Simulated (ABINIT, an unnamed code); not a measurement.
# Cs (Im-3m): electron-phonon coupling

How strong is the electron-phonon coupling in Cs (Im-3m)?

Main program and level: ABINIT 10.8.3; DFT PBE, scalar-relativistic, plane waves, PseudoDojo norm-conserving pseudopotentials.

**1. The starting structure**

It takes space group Im-3m (No. 229, cubic). Conventional cell: a = 6.067 Å, b = 6.067 Å, c = 6.067 Å, α = 90.00°, β = 90.00°, γ = 90.00°.

**2. A first look**

A first run with smearing and empty bands tells whether the crystal has a gap, which decides between fixed occupations and smearing later on.

Input file probe.abi:

```
# ground state
tolvrs 1.0d-08
prtden 1
prtwf 1

# basis, mesh and filling
ecut 19.0
ngkpt 4 4 4
nshiftk 1
shiftk 0.0 0.0 0.0
istwfk *1
occopt 7
tsmear 0.005
nband 10
nstep 100
diemac 9.0
prtebands 0
prtgsr 0

# cell and atoms
acell 9.928953886 9.928953886 9.928953886
rprim 
    -0.5773502692 0.5773502692 0.5773502692
    0.5773502692 -0.5773502692 0.5773502692
    0.5773502692 0.5773502692 -0.5773502692
ntypat 1
znucl 55
natom 1
typat 1
xred 
    0.0 0.0 0.0
pp_dirpath "./pseudo"
pseudos "Cs.upf"
```

The run is started by

```bash
> OMP_NUM_THREADS=1 mpirun -n 4 abinit probe.abi > probe.log
```

Numbers of over 12 decimals in the logs are rounded to 6 here.

probe.abo, the main output file:

```text
[banners, grids, parts of the stress and lines that vanish by symmetry left out]
- input  file    -> probe.abi
- output file    -> probe.abo
- root for input  files -> probei
[...]
Symmetries : space group Im -3 m (#229); Bravais cI (body-center cubic)
[...]
mpw =        3043          nfft =       64000          nkpt =           8
[...]
== DATASET  1 ==================================================================
[...]
cutoff_energies: {ecut:  19.0, pawecutdg:  -1.0, }
[...]
ETOT  1  -23.369817931792    -2.337E+01 1.600E-02 9.019E-01
 ETOT  2  -23.375240045465    -5.422E-03 1.698E-04 1.042E-01
 ETOT  3  -23.375249258269    -9.213E-06 5.583E-05 7.004E-03
 ETOT  4  -23.375249549238    -2.910E-07 6.398E-05 1.118E-03
 ETOT  5  -23.375249598167    -4.893E-08 3.673E-05 4.517E-05
 ETOT  6  -23.375249602949    -4.782E-09 3.694E-05 3.843E-07
 ETOT  7  -23.375249602976    -2.721E-11 2.057E-05 3.259E-08
 ETOT  8  -23.375249602979    -3.141E-12 1.961E-05 6.036E-10
 At SCF step    8       vres2   =  6.04E-10 < tolvrs=  1.00E-08 =>converged.
[...]
sigma(1 1)= -3.88524756E-06  sigma(3 2)=  0.00000000E+00
  sigma(2 2)= -3.88524756E-06  sigma(3 1)=  0.00000000E+00
  sigma(3 3)= -3.88524756E-06  sigma(2 1)=  0.00000000E+00
[...]
convergence: {deltae: -3.141E-12, res2:  6.036E-10, residm:  1.961E-05, diffor: null, }
etotal    :  -2.33752496E+01
[...]
sigma(1 1)= -3.88524756E-06  sigma(3 2)=  0.00000000E+00
  sigma(2 2)= -3.88524756E-06  sigma(3 1)=  0.00000000E+00
  sigma(3 3)= -3.88524756E-06  sigma(2 1)=  0.00000000E+00
[...]
- sigma(1 1)= -1.14307930E-01  sigma(3 2)=  0.00000000E+00
- sigma(2 2)= -1.14307930E-01  sigma(3 1)=  0.00000000E+00
- sigma(3 3)= -1.14307930E-01  sigma(2 1)=  0.00000000E+00
[...]
fcart     -0.0000000000E+00 -0.0000000000E+00 -0.0000000000E+00
           strten     -3.8852475555E-06 -3.8852475555E-06 -3.8852475555E-06
================================================================================

[key lines of the parts left out:]
pressure_GPa:   1.1431E-01
```

Run time: 3.9 s. Hardware: 4 MPI ranks of AMD EPYC 7R43, shared host.

Numbers from this step:

- volume per atom: 111.7 Å³
- pressure: 0.1143 GPa
- gap on the k-mesh: 0 eV

No gap opens on this mesh, so smearing is kept; the printed pressure holds the stress of the finite basis too.

**3. Relaxing the cell and atoms**

The harmonic expansion needs vanishing forces, and a free crystal bears no stress, so cell and atoms are brought to rest. Stress is more sensitive to the basis than forces are: the last 3 Ha under the cutoff are smoothed with ecutsm, and the cutoff is raised above that of the later runs.

Input file relax.abi:

```
# relaxation
ionmov 2
optcell 2
dilatmx 1.08
ntime 40
tolmxf 1.0d-05
tolvrs 1.0d-14
prtwf 0
prtden 0
chksymtnons 0

# basis, mesh and filling
ecut 25.0
ecutsm 3.0
ngkpt 6 6 6
nshiftk 1
shiftk 0.0 0.0 0.0
istwfk *1
occopt 7
tsmear 0.01
nband 10
nstep 100
diemac 1000000.0
prtebands 0
prtgsr 0

# cell and atoms
acell 9.928953886 9.928953886 9.928953886
rprim 
    -0.5773502692 0.5773502692 0.5773502692
    0.5773502692 -0.5773502692 0.5773502692
    0.5773502692 0.5773502692 -0.5773502692
ntypat 1
znucl 55
natom 1
typat 1
xred 
    0.0 0.0 0.0
pp_dirpath "./pseudo"
pseudos "Cs.upf"
```

The run is started by

```bash
> OMP_NUM_THREADS=1 mpirun -n 4 abinit relax.abi > relax.log
```

relax.abo, the main output file:

```text
[banners, grids, parts of the stress and lines that vanish by symmetry left out]
- input  file    -> relax.abi
- output file    -> relax.abo
- root for input  files -> relaxi
[...]
Symmetries : space group Im -3 m (#229); Bravais cI (body-center cubic)
[...]
mpw =        5721          nfft =      125000          nkpt =          16
[...]
== DATASET  1 ==================================================================
[...]
cutoff_energies: {ecut:  25.0, pawecutdg:  -1.0, }
[...]
ETOT  1  -23.373166403479    -2.337E+01 1.750E-02 1.438E+00
 ETOT  2  -23.377257765608    -4.091E-03 5.499E-04 1.004E-01
 ETOT  3  -23.377260655720    -2.890E-06 1.682E-04 7.726E-03
 ETOT  4  -23.377260840280    -1.846E-07 1.108E-04 2.192E-03
 ETOT  5  -23.377260893860    -5.358E-08 3.378E-05 1.076E-04
[...]
At SCF step   11       vres2   =  7.15E-15 < tolvrs=  1.00E-14 =>converged.
[...]
sigma(1 1)= -3.35430349E-06  sigma(3 2)=  0.00000000E+00
  sigma(2 2)= -3.35430349E-06  sigma(3 1)=  0.00000000E+00
  sigma(3 3)= -3.35430349E-06  sigma(2 1)=  0.00000000E+00
[...]
convergence: {deltae:  8.455E-13, res2:  7.150E-15, residm:  4.309E-05, diffor: null, }
etotal    :  -2.33772609E+01
[...]
ETOT  1  -23.377261556122    -2.338E+01 4.212E-05 1.841E-03
[...]
At SCF step    9       vres2   =  1.71E-15 < tolvrs=  1.00E-14 =>converged.
[...]
sigma(1 1)= -3.33114171E-06  sigma(3 2)=  0.00000000E+00
  sigma(2 2)= -3.33114171E-06  sigma(3 1)=  0.00000000E+00
  sigma(3 3)= -3.33114171E-06  sigma(2 1)=  0.00000000E+00
[...]
convergence: {deltae: -1.563E-13, res2:  1.705E-15, residm:  1.306E-05, diffor: null, }
etotal    :  -2.33772617E+01
[...]
ETOT  1  -23.374828065538    -2.337E+01 1.604E-02 4.336E+01
[...]
At SCF step   12       vres2   =  1.43E-15 < tolvrs=  1.00E-14 =>converged.
[...]
sigma(1 1)= -1.26720560E-07  sigma(3 2)=  0.00000000E+00
  sigma(2 2)= -1.26720560E-07  sigma(3 1)=  0.00000000E+00
  sigma(3 3)= -1.26720560E-07  sigma(2 1)=  0.00000000E+00
[...]
convergence: {deltae:  1.446E-12, res2:  1.425E-15, residm:  2.697E-06, diffor: null, }
etotal    :  -2.33773199E+01
[...]
ETOT  1  -23.377315956930    -2.338E+01 2.940E-06 7.112E-02
[...]
ETOT  9  -23.377319968719     1.915E-12 4.385E-07 8.426E-14
 ETOT 10  -23.377319968719    -3.730E-13 1.106E-06 6.603E-15
 At SCF step   10       vres2   =  6.60E-15 < tolvrs=  1.00E-14 =>converged.
[...]
sigma(1 1)= -5.32897715E-09  sigma(3 2)=  0.00000000E+00
  sigma(2 2)= -5.32897715E-09  sigma(3 1)=  0.00000000E+00
  sigma(3 3)= -5.32897715E-09  sigma(2 1)=  0.00000000E+00
[...]
convergence: {deltae: -3.730E-13, res2:  6.603E-15, residm:  1.106E-06, diffor: null, }
etotal    :  -2.33773200E+01
[...]
At Broyd/MD step   4, gradients are converged :
[...]
sigma(1 1)= -5.32897715E-09  sigma(3 2)=  0.00000000E+00
  sigma(2 2)= -5.32897715E-09  sigma(3 1)=  0.00000000E+00
  sigma(3 3)= -5.32897715E-09  sigma(2 1)=  0.00000000E+00
[...]
- sigma(1 1)= -1.56783921E-04  sigma(3 2)=  0.00000000E+00
- sigma(2 2)= -1.56783921E-04  sigma(3 1)=  0.00000000E+00
- sigma(3 3)= -1.56783921E-04  sigma(2 1)=  0.00000000E+00
[...]
fcart     -0.0000000000E+00 -0.0000000000E+00 -0.0000000000E+00
           strten     -5.3289771505E-09 -5.3289771504E-09 -5.3289771505E-09
================================================================================

[key lines of the parts left out:]
pressure_GPa:   1.5678E-04
Total energy (etotal) [Ha]= -2.33773199687190E+01
```

The job ended after 30 s (4 MPI ranks; 2 min of CPU time).

The steps of the relaxation:

```csv
step,energy less that of the first step (eV),largest force (eV/Å),volume (Å³)
1,0.0000,0.0000,111.66
2,0.0000,0.0000,111.69
3,-0.0016,0.0000,116.84
4,-0.0016,0.0000,117.06
```

```
conventional cell, symmetrised  before   after  change
                         a (Å)   6.067   6.163  +1.6 %
                         b (Å)   6.067   6.163  +1.6 %
                         c (Å)   6.067   6.163  +1.6 %
              volume (Å³/atom)  111.66  117.06  +4.8 %
```

Final coordinates:

```xyz
1
Lattice="-3.0816 3.0816 3.0816 3.0816 -3.0816 3.0816 3.0816 3.0816 -3.0816" Properties=species:S:1:pos:R:3 pbc="T T T"
Cs    0.0000    0.0000    0.0000
```

This step gave:

```
volume per atom : 117.1 Å³
pressure        : 1.57e-4 GPa
```

The volume changes by +4.8 % in this run and stands +4.8 % from the first cell.

**4. Ground state**

The response is built on these wavefunctions, so the potential is converged far more tightly than an energy would need. Smearing stays on, as the first look found no gap above 0.3 eV.

Input file gs.abi:

```
# ground state
tolvrs 1.0d-16
prtden 1
prtwf 1

# basis, mesh and filling
ecut 19.0
ngkpt 6 6 6
nshiftk 1
shiftk 0.0 0.0 0.0
istwfk *1
occopt 7
tsmear 0.01
nband 10
nstep 100
diemac 1000000.0
prtebands 0
prtgsr 0

# cell and atoms
acell 10.08644598 10.08644598 10.08644598
rprim 
    -0.5773502692 0.5773502692 0.5773502692
    0.5773502692 -0.5773502692 0.5773502692
    0.5773502692 0.5773502692 -0.5773502692
ntypat 1
znucl 55
natom 1
typat 1
xred 
    0.0 0.0 0.0
pp_dirpath "./pseudo"
pseudos "Cs.upf"
```

The run is started by

```bash
> OMP_NUM_THREADS=1 mpirun -n 4 abinit gs.abi > gs.log
```

gs.abo, the main output file:

```text
[banners, grids, parts of the stress and lines that vanish by symmetry left out]
- input  file    -> gs.abi
- output file    -> gs.abo
- root for input  files -> gsi
[...]
Symmetries : space group Im -3 m (#229); Bravais cI (body-center cubic)
[...]
mpw =        3160          nfft =       64000          nkpt =          16
[...]
== DATASET  1 ==================================================================
[...]
cutoff_energies: {ecut:  19.0, pawecutdg:  -1.0, }
[...]
ETOT  1  -23.373138715830    -2.337E+01 1.450E-02 7.758E-01
 ETOT  2  -23.377298045162    -4.159E-03 5.915E-04 4.037E-02
 ETOT  3  -23.377300605172    -2.560E-06 4.683E-05 4.146E-03
 ETOT  4  -23.377300771142    -1.660E-07 1.835E-05 8.433E-04
 ETOT  5  -23.377300814963    -4.382E-08 4.857E-06 1.774E-05
[...]
ETOT 11  -23.377300816584     8.349E-13 4.901E-06 3.237E-15
 ETOT 12  -23.377300816583     1.208E-13 9.863E-06 5.684E-17
 At SCF step   12       vres2   =  5.68E-17 < tolvrs=  1.00E-16 =>converged.
[...]
sigma(1 1)=  5.25436591E-08  sigma(3 2)=  0.00000000E+00
  sigma(2 2)=  5.25436591E-08  sigma(3 1)=  0.00000000E+00
  sigma(3 3)=  5.25436591E-08  sigma(2 1)=  0.00000000E+00
[...]
convergence: {deltae:  1.208E-13, res2:  5.684E-17, residm:  9.863E-06, diffor: null, }
etotal    :  -2.33773008E+01
[...]
sigma(1 1)=  5.25436591E-08  sigma(3 2)=  0.00000000E+00
  sigma(2 2)=  5.25436591E-08  sigma(3 1)=  0.00000000E+00
  sigma(3 3)=  5.25436591E-08  sigma(2 1)=  0.00000000E+00
[...]
- sigma(1 1)=  1.54588782E-03  sigma(3 2)=  0.00000000E+00
- sigma(2 2)=  1.54588782E-03  sigma(3 1)=  0.00000000E+00
- sigma(3 3)=  1.54588782E-03  sigma(2 1)=  0.00000000E+00
[...]
fcart     -0.0000000000E+00 -0.0000000000E+00 -0.0000000000E+00
           strten      5.2543659109E-08  5.2543659109E-08  5.2543659109E-08
================================================================================

[key lines of the parts left out:]
pressure_GPa:  -1.5459E-03
```

Elapsed: 6.5 s, on 4 MPI ranks.

Read from the output:

* pressure: -0.001546 GPa

The cell stands at -0.0015 GPa, close enough for phonons.

(Continued in part 2 of 6.)

[Host names and launcher messages were left out of these logs when they were recorded.]

[Logs are printed without paths, hosts, clocks, repeated set-up lines and the standing remarks that a program may print on its own settings, such as how far it seeks lower states.]

[Hosts, paths, dates, database ids (printed as entryN), source tags and the programs' standing remarks are cut or masked in the printed files.]
